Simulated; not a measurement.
**P_F in LiF (Fm-3m), charge +1**

Wanted: the geometry of P_F at charge +1 in LiF (Fm-3m), and the states that it brings. We take a cell of 54 host atoms with 1 F taken out and 1 P put in.

Calculated with an electronic-structure code; plane-wave PAW DFT, PBEsol; relaxation and single points of a defect supercell at fixed charge in a uniform background.

## (1) Set-up

The cell holds 54 atoms: 27 Li, 26 F and 1 P. Its edges and angles: a = 8.499 Å, b = 8.499 Å, c = 8.499 Å, α = 60.0°, β = 60.0°, γ = 60.0°. It derives from LiF (space group Fm-3m). Nearest the centre at fractional (0.500, 0.500, 0.500): P28 at 0.00 Å, Li29 at 2.00 Å, Li35 at 2.00 Å, Li51 at 2.00 Å, Li47 at 2.00 Å, Li45 at 2.00 Å, Li33 at 2.00 Å, F12 at 2.83 Å. The cell carries charge +1.

Known beforehand: the electronic dielectric constant, 2.09, and the static one, 9.46, from a response run on this crystal (DFPT, PBEsol) at that run's own cell.

The cell's shortest repeat is 8.5 Å.

The total moment is held at 3 μB.

## (2) Geometry, PBEsol

Each atom starts 0.05 Å or so off its site in a random direction: a symmetric start keeps its symmetry, and would miss off-centre moves and Jahn–Teller distortions. Forces are taken at one point at (¼, ¼, ¼). The cell holds 1 electron fewer than the neutral one, with a uniform background that keeps it neutral on the whole. The moment is locked at 3 μB to get this spin state; other moments, where tried, are runs of their own.

qp1_M3.relax/input.yaml reads:

```yaml
crystal:
  lattice:
    - [0.0, 6.00988155, 6.00988155]
    - [6.00988155, 0.0, 6.00988155]
    - [6.00988155, 6.00988155, 0.0]
  atoms:
    - { symbol: Li, position: [0.0, 0.0, 0.0] }
    - { symbol: F, position: [0.16666667, 0.16666667, 0.16666667] }
    - { symbol: Li, position: [0.0, 0.0, 0.33333333] }
    - { symbol: F, position: [0.16666667, 0.16666667, 0.5] }
    - { symbol: Li, position: [0.0, 0.0, 0.66666667] }
    - { symbol: F, position: [0.16666667, 0.16666667, 0.83333333] }
    - { symbol: Li, position: [0.0, 0.33333333, 0.0] }
    - { symbol: F, position: [0.16666667, 0.5, 0.16666667] }
    - { symbol: Li, position: [0.0, 0.33333333, 0.33333333] }
    - { symbol: F, position: [0.16666667, 0.5, 0.5] }
    - { symbol: Li, position: [0.0, 0.33333333, 0.66666667] }
    - { symbol: F, position: [0.16666667, 0.5, 0.83333333] }
    - { symbol: Li, position: [0.0, 0.66666667, 0.0] }
    - { symbol: F, position: [0.16666667, 0.83333333, 0.16666667] }
    - { symbol: Li, position: [0.0, 0.66666667, 0.33333333] }
    - { symbol: F, position: [0.16666667, 0.83333333, 0.5] }
    - { symbol: Li, position: [0.0, 0.66666667, 0.66666667] }
    - { symbol: F, position: [0.16666667, 0.83333333, 0.83333333] }
    - { symbol: Li, position: [0.33333333, 0.0, 0.0] }
    - { symbol: F, position: [0.5, 0.16666667, 0.16666667] }
    - { symbol: Li, position: [0.33333333, 0.0, 0.33333333] }
    - { symbol: F, position: [0.5, 0.16666667, 0.5] }
    - { symbol: Li, position: [0.33333333, 0.0, 0.66666667] }
    - { symbol: F, position: [0.5, 0.16666667, 0.83333333] }
    - { symbol: Li, position: [0.33333333, 0.33333333, 0.0] }
    - { symbol: F, position: [0.5, 0.5, 0.16666667] }
    - { symbol: Li, position: [0.33333333, 0.33333333, 0.33333333] }
    - { symbol: P, position: [0.5, 0.5, 0.5] }
    - { symbol: Li, position: [0.33333333, 0.33333333, 0.66666667] }
    - { symbol: F, position: [0.5, 0.5, 0.83333333] }
    - { symbol: Li, position: [0.33333333, 0.66666667, 0.0] }
    - { symbol: F, position: [0.5, 0.83333333, 0.16666667] }
    - { symbol: Li, position: [0.33333333, 0.66666667, 0.33333333] }
    - { symbol: F, position: [0.5, 0.83333333, 0.5] }
    - { symbol: Li, position: [0.33333333, 0.66666667, 0.66666667] }
    - { symbol: F, position: [0.5, 0.83333333, 0.83333333] }
    - { symbol: Li, position: [0.66666667, 0.0, 0.0] }
    - { symbol: F, position: [0.83333333, 0.16666667, 0.16666667] }
    - { symbol: Li, position: [0.66666667, 0.0, 0.33333333] }
    - { symbol: F, position: [0.83333333, 0.16666667, 0.5] }
    - { symbol: Li, position: [0.66666667, 0.0, 0.66666667] }
    - { symbol: F, position: [0.83333333, 0.16666667, 0.83333333] }
    - { symbol: Li, position: [0.66666667, 0.33333333, 0.0] }
    - { symbol: F, position: [0.83333333, 0.5, 0.16666667] }
    - { symbol: Li, position: [0.66666667, 0.33333333, 0.33333333] }
    - { symbol: F, position: [0.83333333, 0.5, 0.5] }
    - { symbol: Li, position: [0.66666667, 0.33333333, 0.66666667] }
    - { symbol: F, position: [0.83333333, 0.5, 0.83333333] }
    - { symbol: Li, position: [0.66666667, 0.66666667, 0.0] }
    - { symbol: F, position: [0.83333333, 0.83333333, 0.16666667] }
    - { symbol: Li, position: [0.66666667, 0.66666667, 0.33333333] }
    - { symbol: F, position: [0.83333333, 0.83333333, 0.5] }
    - { symbol: Li, position: [0.66666667, 0.66666667, 0.66666667] }
    - { symbol: F, position: [0.83333333, 0.83333333, 0.83333333] }
  host:
    repeats: [3, 3, 3]
    atoms:
      - { symbol: Li, position: [0.0, 0.0, 0.0] }
      - { symbol: F, position: [0.5, 0.5, 0.5] }
total_charge: 1
basis:
  ecutwfc: 420
  xc_grid: 2
hamiltonian:
  xc: pbesol
  pseudopotentials: { kind: paw, paw: { folder: soft_1 }, xc_functional: pbe }
kpoints:
  mp_grid: { grid: [1, 1, 1], shift: [0.25, 0.25, 0.25] }
magnetization:
  spin_polarized: true
  initial_magnetization: 3
  spin_locking: { lock_magnetization: hard }
scf:
  occupations: { method: fixed }
  max_iter: 100
output:
  forces: true
  charged_corrections:
    epsilon: 2.09
    static_epsilon: 9.46
    defect_position: [0.5, 0.5, 0.5]
relax:
  f_tol: 0.02
  max_steps: 80
  random_displacement: { amplitude: 0.05, seed: 643 }
checkpoint:
  write: "../qp1_M3.relax.run"
  compress: false
  write_wavefunctions: true
  write_every: 100000
```

The run is started by

```console
$ dft run input.yaml --threads 4 --pin off --max-ram 7536MiB --backend cpu --events-out ev --progress --plain --runs-dir out
```

Numbers of over 12 decimals in the logs are rounded to 6 here.

Log:

```text
[... repeated set-up lines and file paths are left out, and long positions are rounded to six places ...]
Engine: dft, aarch64-unknown-linux-gnu
Pseudopotentials: kind: paw
Pseudopotential: Li, paw, valence charge 3, recommended cutoff 420 eV (normal), soft_1/Li.paw
Pseudopotential: F, paw, valence charge 7, recommended cutoff 420 eV (normal), soft_1/F.paw
Pseudopotential: P, paw, valence charge 5, recommended cutoff 420 eV (normal), soft_1/P.paw
Functional definition: PBEsol
  exchange = pbesol_x
  correlation = pbesol_c
Crystal: 54 atoms, lattice volume = 434.138 Å³
Basis set: ecut = 420 eV, 8441 PW (Γ), exchange–correlation on 120×120×120 points (8 copies of the dense FFT grid, shifted against one another)
Bands: 189, of which v1, the nominal top of the filled ones, is band 134 counted from 1 (133 counted from 0)
Symmetry: 1 space group operations
k-points: 1
Non-local potential: Li, projectors of the file, l = 0: 3, l = 1: 2, l = 2: 1
Non-local potential: F, projectors of the file, l = 0: 2, l = 1: 2, l = 2: 1
Non-local potential: P, projectors of the file, l = 0: 2, l = 1: 2, l = 2: 1
PAW form: soft (Blöchl's): semilocal exchange-correlation on the pseudo side does not see the compensation charge
PAW frozen core: F, regenerated for the run's functional, and the local potential with it (the file was generated under x = pbe(κ = 0.804, μ = 0.219515), c = pbe(β = 0.066725))
PAW frozen core: P, regenerated for the run's functional, and the local potential with it (the file was generated under x = pbe(κ = 0.804, μ = 0.219515), c = pbe(β = 0.066725))
PAW one-centre angular grid: Li, 110 points (default); XC on 64 Gauss nodes
PAW one-centre angular grid: F, 110 points (default); XC on 64 Gauss nodes
PAW one-centre angular grid: P, 110 points (default); XC on 64 Gauss nodes
Initial density: superposition of atomic densities (chi_scale 0.1, normalization cell, long waves kept (reshape's long-wave potential 0.51 eV rms))
Starting moments: Σ|m| = 3 μB on 54 of 54 sites
Initial wavefunctions: pseudopotential atomic-orbital guess
Functional: x = pbesol(κ = 0.804, μ = 0.123457), c = pbesol(β = 0.046)
SCF iter   1: F=—  HF=-27110.972751 eV  |F-HF|=—  |Δ(HF+E_count)|=         —  Δρ=5.24e-2 (↑3.44e-2 ↓5.24e-2)  dr2=4.95e1  dr2_m=8.47e-1  M=3.000 μB ∫|m|=3.033 μB  β_m=0.30  ethr=3.10e-3  ⟨swp⟩=6.0  Hψ=1231  notcnv=0  defer=101
preconditioner: auto → Resta (q_TF=auto, 2.516 Å⁻¹)  ε∞=2.9  [insulator: Δε(μ)=0.016 eV  Ē_g=18.700 eV  n_scr=112 (ndim 8)  ℏωp=26.0 eV  f_vac=0.000  ε∞_Penn≈2.9]
spin=Collinear: Resta preconditioning applied to the charge; magnetization (m = ρ↑ − ρ↓) channel mixes plain (no charge-response kernel on spin).
SCF iter   2: F=—  HF=-27107.926927 eV  |F-HF|=—  |Δ(HF+E_count)|=    3.05e0  Δρ=3.32e-2 (↑2.31e-2 ↓3.32e-2)  dr2=5.77e0  dr2_m=9.41e-1  M=3.000 μB ∫|m|=3.162 μB  β_m=0.32  ethr=3.10e-3  ⟨swp⟩=3.0  Hψ=572  notcnv=0  defer=103
SCF iter   3: F=—  HF=-27109.085525 eV  |F-HF|=—  |Δ(HF+E_count)|=    1.16e0  Δρ=2.25e-2 (↑1.64e-2 ↓2.25e-2)  dr2=2.57e0  dr2_m=4.95e-1  M=3.000 μB ∫|m|=3.143 μB  β_m=0.63  ethr=2.16e-3  ⟨swp⟩=2.0  Hψ=400  notcnv=0  defer=105
SCF iter   4: F=—  HF=-27110.416128 eV  |F-HF|=—  |Δ(HF+E_count)|=    1.33e0  Δρ=6.73e-3 (↑5.69e-3 ↓6.73e-3)  dr2=4.02e-1  dr2_m=9.52e-3  M=3.000 μB ∫|m|=3.094 μB  β_m=0.58  ethr=9.64e-4  ⟨swp⟩=3.0  Hψ=456  notcnv=0  defer=105
SCF iter   5: F=—  HF=-27110.376364 eV  |F-HF|=—  |Δ(HF+E_count)|=   3.98e-2  Δρ=1.07e-3 (↑1.03e-3 ↓1.07e-3)  dr2=1.52e-2  dr2_m=5.98e-4  M=3.000 μB ∫|m|=3.083 μB  β_m=0.70  ethr=1.51e-4  ⟨swp⟩=2.0  Hψ=562  notcnv=0  defer=106
SCF iter   6: F=—  HF=-27110.385322 eV  |F-HF|=—  |Δ(HF+E_count)|=   8.96e-3  Δρ=4.96e-4 (↑4.96e-4 ↓4.42e-4)  dr2=2.45e-3  dr2_m=5.32e-5  M=3.000 μB ∫|m|=3.074 μB  β_m=0.70  ethr=5.68e-6  ⟨swp⟩=2.5  Hψ=449  notcnv=0  defer=107
SCF iter   7: F=—  HF=-27110.386563 eV  |F-HF|=—  |Δ(HF+E_count)|=   1.24e-3  Δρ=1.50e-4 (↑1.11e-4 ↓1.50e-4)  dr2=2.75e-4  dr2_m=1.42e-5  M=3.000 μB ∫|m|=3.072 μB  β_m=0.76  ethr=9.19e-7  ⟨swp⟩=2.0  Hψ=489  notcnv=0  defer=107
SCF iter   8: F=—  HF=-27110.386563 eV  |F-HF|=—  |Δ(HF+E_count)|=   4.36e-7  Δρ=1.03e-4 (↑7.19e-5 ↓1.03e-4)  dr2=1.12e-4  dr2_m=5.07e-6  M=3.000 μB ∫|m|=3.072 μB  β_m=0.69  ethr=1.03e-7  ⟨swp⟩=2.0  Hψ=485  notcnv=0  defer=107
SCF iter   9: F=—  HF=-27110.386539 eV  |F-HF|=—  |Δ(HF+E_count)|=   2.31e-5  Δρ=4.42e-5 (↑1.03e-5 ↓4.42e-5)  dr2=2.44e-5  dr2_m=1.89e-6  M=3.000 μB ∫|m|=3.072 μB  β_m=0.76  ethr=4.20e-8  ⟨swp⟩=2.0  Hψ=427  notcnv=0  defer=107
SCF iter  10: F=-27110.386530 eV  HF=-27110.386530 eV  |F-HF|=9.36e-9  |Δ(HF+E_count)|=   9.07e-6  Δρ=9.74e-6 (↑8.86e-6 ↓9.74e-6)  dr2=1.07e-6  dr2_m=4.67e-8  M=3.000 μB ∫|m|=3.072 μB  ethr=3.75e-9  ⟨swp⟩=3.5  Hψ=872  notcnv=0
SCF 1 converged in 10 iterations: F = -27110.386530 eV  dr2 = 1.07e-6
  greatest PAW one-centre occupation: 1.000 electrons in one spin orbital (limit 2), on the Li atom at site 46 (counted from 0), in its partial waves of l = 0
relax step   1: F+E_penalty+E_count = -27110.38653041 eV  Δ(F+E_penalty+E_count) = +0.000e0 eV  max|allowed force component| = 4.111e0 eV/Å  Δτ_max = 0.0000 Å  (10 SCF iters, dr2 threshold 1.00e-5 eV, accepted)
[... the SCF cycles and remarks between the steps are left out from here to the last step ...]
relax step   2: F+E_penalty+E_count = -27112.66852918 eV  Δ(F+E_penalty+E_count) = -2.282e0 eV  max|allowed force component| = 2.364e0 eV/Å  Δτ_max = 0.1282 Å  (5 SCF iters, dr2 threshold 1.00e-4 eV, accepted)
relax step   3: F+E_penalty+E_count = -27113.93374281 eV  Δ(F+E_penalty+E_count) = -1.265e0 eV  max|allowed force component| = 3.209e-1 eV/Å  Δτ_max = 0.1965 Å  (6 SCF iters, dr2 threshold 1.00e-4 eV, accepted)
relax step   4: F+E_penalty+E_count = -27113.97200694 eV  Δ(F+E_penalty+E_count) = -3.826e-2 eV  max|allowed force component| = 4.591e-2 eV/Å  Δτ_max = 0.0361 Å  (6 SCF iters, dr2 threshold 6.44e-6 eV, accepted)
relax step   5: F+E_penalty+E_count = -27113.96975010 eV  Δ(F+E_penalty+E_count) = +2.257e-3 eV  max|allowed force component| = 4.535e-2 eV/Å  Δτ_max = 0.0169 Å  (6 SCF iters, rejected (line search))
SCF iter   1: F=—  HF=-27113.971085 eV  |F-HF|=—  |Δ(HF+E_count)|=         —  Δρ=6.53e-4 (↑4.67e-4 ↓6.53e-4)  dr2=2.09e-3  dr2_m=8.34e-5  M=3.000 μB ∫|m|=3.059 μB  β_m=0.30  ethr=8.30e-6  ⟨swp⟩=4.5  Hψ=665  notcnv=0  defer=106
SCF iter   2: F=—  HF=-27113.971552 eV  |F-HF|=—  |Δ(HF+E_count)|=   4.67e-4  Δρ=4.62e-4 (↑3.30e-4 ↓4.62e-4)  dr2=1.09e-3  dr2_m=4.44e-5  M=3.000 μB ∫|m|=3.059 μB  β_m=0.65  ethr=7.82e-7  ⟨swp⟩=1.0  Hψ=394  notcnv=0  defer=106
SCF iter   3: F=—  HF=-27113.972087 eV  |F-HF|=—  |Δ(HF+E_count)|=   5.36e-4  Δρ=6.58e-5 (↑6.09e-5 ↓6.58e-5)  dr2=4.67e-5  dr2_m=4.37e-7  M=3.000 μB ∫|m|=3.059 μB  β_m=0.59  ethr=4.09e-7  ⟨swp⟩=2.0  Hψ=546  notcnv=0  defer=104
SCF iter   4: F=—  HF=-27113.972615 eV  |F-HF|=—  |Δ(HF+E_count)|=   5.27e-4  Δρ=2.17e-5 (↑1.94e-5 ↓2.17e-5)  dr2=3.07e-6  dr2_m=1.33e-7  M=3.000 μB ∫|m|=3.059 μB  β_m=0.76  ethr=1.75e-8  ⟨swp⟩=2.5  Hψ=475  notcnv=0  defer=102
SCF iter   5: F=—  HF=-27113.972617 eV  |F-HF|=—  |Δ(HF+E_count)|=   1.92e-6  Δρ=4.50e-6 (↑4.07e-6 ↓4.50e-6)  dr2=2.03e-7  dr2_m=6.65e-9  M=3.000 μB ∫|m|=3.059 μB  β_m=0.84  ethr=1.15e-9  ⟨swp⟩=2.5  Hψ=544  notcnv=0  defer=102
SCF iter   6: F=-27113.972617 eV  HF=-27113.972617 eV  |F-HF|=4.83e-8  |Δ(HF+E_count)|=   1.23e-7  Δρ=2.84e-6 (↑2.59e-6 ↓2.84e-6)  dr2=6.94e-8  dr2_m=4.46e-10  M=3.000 μB ∫|m|=3.059 μB  ethr=3.75e-11  ⟨swp⟩=4.0  Hψ=987  notcnv=0
SCF 6 converged in 6 iterations: F = -27113.972617 eV  dr2 = 6.94e-8
relax step   6: F+E_penalty+E_count = -27113.97261674 eV  Δ(F+E_penalty+E_count) = -6.098e-4 eV  max|allowed force component| = 5.162e-3 eV/Å  Δτ_max = 0.0062 Å  (6 SCF iters, accepted)
NSCF: frozen V_eff on 1 k-points
the band table was solved once a step of the walk had ended and its energy, with any forces and stress, was formed, with the checks that follow a solve (1883 applications of the Hamiltonian). They found nothing against the state; [...]
SCF converged after 6 iterations
Stability checked in part: among states of this total moment the steps that led to this state did not find it unstable. No probe was made; neither looks for a lower state of another moment (fixed_total_moment; see scf.lower_state_search)
Magnetization: 3.0000 μB (135.0000 up, 132.0000 down)
Absolute magnetization: 3.0572 μB (∫|ρ↑−ρ↓|, with the PAW one-centre terms)
Spin contamination: 0.0021 ħ² per cell (⟨S²⟩ above its minimum at these occupations)
Per-site moments (μB) at R_I (Å): [(4.39720846801553e-5, 0.799264), (-0.000190006, 0.823731), (8.814962434193058e-5, 0.821346), [... 51 left out ...]
Free energy (F): -27113.972617 eV
Harris-Foulkes:  -27113.972617 eV  (|F-HF|=4.83e-8)
Internal energy: -27113.972617 eV  (E = F + TS)
E sigma→0 (E₀):  -27113.972617 eV
Fermi energy:    3.751913 (↑ 3.751913, ↓ 1.249633) eV
--- Per-component energies (eV) ---
  E_band       = -3028.333307
  E_kinetic    = 5691.686792
  E_local      = -17162.229606  (includes V_loc(G=0)·N_el)
  E_nonlocal   = 1787.641284
  E_hartree    = 5975.837270
  E_xc         = -2307.503762
  E_vxc        = -2949.003774  (∫ρ·V_xc dr)
  E_paw        = -6309.541126  (= ΣΔE_a)
  E_vpaw       = -2348.148325  (= ΣTr[D̂ρ^β])
  E_aug_tail   = 0.025966  (compensation charges beyond the density's cutoff)
  E_ewald      = -14791.039040
  E_core_change = 1.149605  (= ΣΔE_core)
  E_smearing   = -0.000000  (= −TS)
  E_closure    = 0.000000  (closes the sum)
  E_deformation_potential = 16.135177  (in the stress; not in F)
  Σ components = -27113.972617   (vs F -27113.972617, Δ=0.00e0)
--- Forces (eV/Å), atoms counted from 1 ---
  atom   1  Li     0.00183251     0.00085526    -0.00089205
  atom   2  F     -0.00035125     0.00247536     0.00110613
  [... 7 atoms left out ...]
  atom  10  F     -0.00006308     0.00070387    -0.00028408
  [... 13 atoms left out ...]
  atom  24  F      0.00024532     0.00038153     0.00189408
  [... 3 atoms left out ...]
  atom  28  P      0.00516230     0.00387047     0.00042800
  atom  29  Li    -0.00230081    -0.00336447     0.00072528
  [... 2 atoms left out ...]
  atom  32  F      0.00120001     0.00099614     0.00007660
  atom  33  Li     0.00047176    -0.00063569     0.00040471
  [... 1 atom left out ...]
  atom  35  Li    -0.00350266    -0.00426704    -0.00463181
  [... 9 atoms left out ...]
  atom  45  Li     0.00206416    -0.00178555     0.00206579
  [... 1 atom left out ...]
  atom  47  Li    -0.00286031    -0.00274527    -0.00072095
  [... 3 atoms left out ...]
  atom  51  Li    -0.00233882    -0.00286170    -0.00144909
  [... 3 atoms left out ...]
  max |Σ_I F_I| component: 2.52e-5 eV/Å
--- Charged-cell corrections in eV (Makov–Payne, q = +1.000 e, ε = 9.460) ---
  F (periodic)     = -27113.972617  (uncorrected; the corrections below are reported, never added to it)
  E_corr1          = +0.290309  (monopole, q²α_M/2εL)
  F Makov-Payne    = -27113.682307  (F + E_corr1; no measured alignment; for a localised charge, not one spread in a band: unchecked)
  no potential alignment in this run, which stands beside a crystal: run the host's input off dft write-host-input, and read the two finished runs by dft place-levels (neither reads a slab, a wire or a sheet, whose cell leaves a vacuum)
--- Band table (eV) ---
  k-point 0 ↑: bands = ["-39.0079", "-39.0005", "-38.9991", "-38.9987", [... 181 left out ...] "18.6411", "18.7319", "18.8087", "18.8089"]
  k-point 0 ↓: bands = ["-38.9856", "-38.9784", "-38.9768", "-38.9764", [... 181 left out ...] "18.6598", "18.8366", "18.8847", "18.8850"]
--- Relaxed structure (6 steps of the walk, 5 accepted, 0 SCFs on fresh bases) ---
  F+E_penalty+E_count = -27113.97261674 eV   max|allowed force component| = 5.162e-3 eV/Å
  atoms:
    - { symbol: Li, position: [-0.000119, 3.547379507677261e-5, 0.000233] }
    - { symbol: F, position: [0.166021, 0.166237, 0.166525] }
    [... 7 atoms left out ...]
    - { symbol: F, position: [0.165134, 0.500039, 0.500294] }
    [... 13 atoms left out ...]
    - { symbol: F, position: [0.499781, 0.165083, 0.835393] }
    [... 3 atoms left out ...]
    - { symbol: P, position: [0.499848, 0.500009, 0.499995] }
    - { symbol: Li, position: [0.306910, 0.307079, 0.693402] }
    [... 2 atoms left out ...]
    - { symbol: F, position: [0.499827, 0.835001, 0.165399] }
    - { symbol: Li, position: [0.306748, 0.692629, 0.307424] }
    [... 1 atom left out ...]
    - { symbol: Li, position: [0.307997, 0.692924, 0.693225] }
    [... 9 atoms left out ...]
    - { symbol: Li, position: [0.692621, 0.306663, 0.307623] }
    [... 1 atom left out ...]
    - { symbol: Li, position: [0.692631, 0.307910, 0.693342] }
    [... 3 atoms left out ...]
    - { symbol: Li, position: [0.692933, 0.692875, 0.308198] }
    [... 3 atoms left out ...]
```

Run time: 40 s. Hardware: 4 threads of Arm Neoverse V1, shared host; peak memory 1.2 GiB; 2.6 min of CPU time.

Step by step:

```tsv
step	energy less that of the first step (eV)	largest force component (eV/Å)
1	0.0000	4.1113
2	-2.2820	2.3639
3	-3.5472	0.3209
4	-3.5855	0.0459
5	-3.5832	0.0454
6	-3.5861	0.0052
```

Relaxation step 5 was tried and not accepted.

The atoms that moved most (Å, from the sites as typed, ahead of the random displacement, the mean shift of all atoms taken out):

```tsv
atom	dx	dy	dz	length
Li45	-0.317	0.000	-0.004	0.317
Li33	-0.002	-0.317	-0.003	0.317
Li29	0.000	0.000	-0.316	0.316
Li51	0.004	0.005	0.316	0.316
Li35	0.315	0.006	0.006	0.315
Li47	0.005	0.315	0.004	0.315
F14	0.000	-0.067	0.000	0.067
F38	-0.066	-0.001	0.000	0.066
```

The largest force component ends at 0.0052 eV/Å, within the tolerance of 0.02 eV/Å. The energy fell by 3.59 eV, counted from the randomly displaced start.

Neighbours of P28 at the end:

```tsv
atom	distance (Å)
Li33	2.318
Li45	2.318
Li29	2.319
Li51	2.320
Li47	2.321
Li35	2.321
F26	2.842
F22	2.843
F10	2.843
F32	2.846
F44	2.846
F34	2.847
F16	2.847
F46	2.847
F40	2.847
F30	2.849
```

[end of part 1 of 2]

[Logs are printed without paths, hosts, clocks, repeated set-up lines and the standing remarks that a program may print on its own settings, such as how far it seeks lower states.]

[Hosts, paths, dates, database ids (printed as entryN), source tags and the programs' standing remarks are cut or masked in the printed files.]

[A defect's name tells the site on which it was built; relaxed atoms can leave that site.]

[For some hosts the program warned that the k-mesh of the response run may be too coarse for force constants and the static dielectric constant; such warnings are not shown here.]
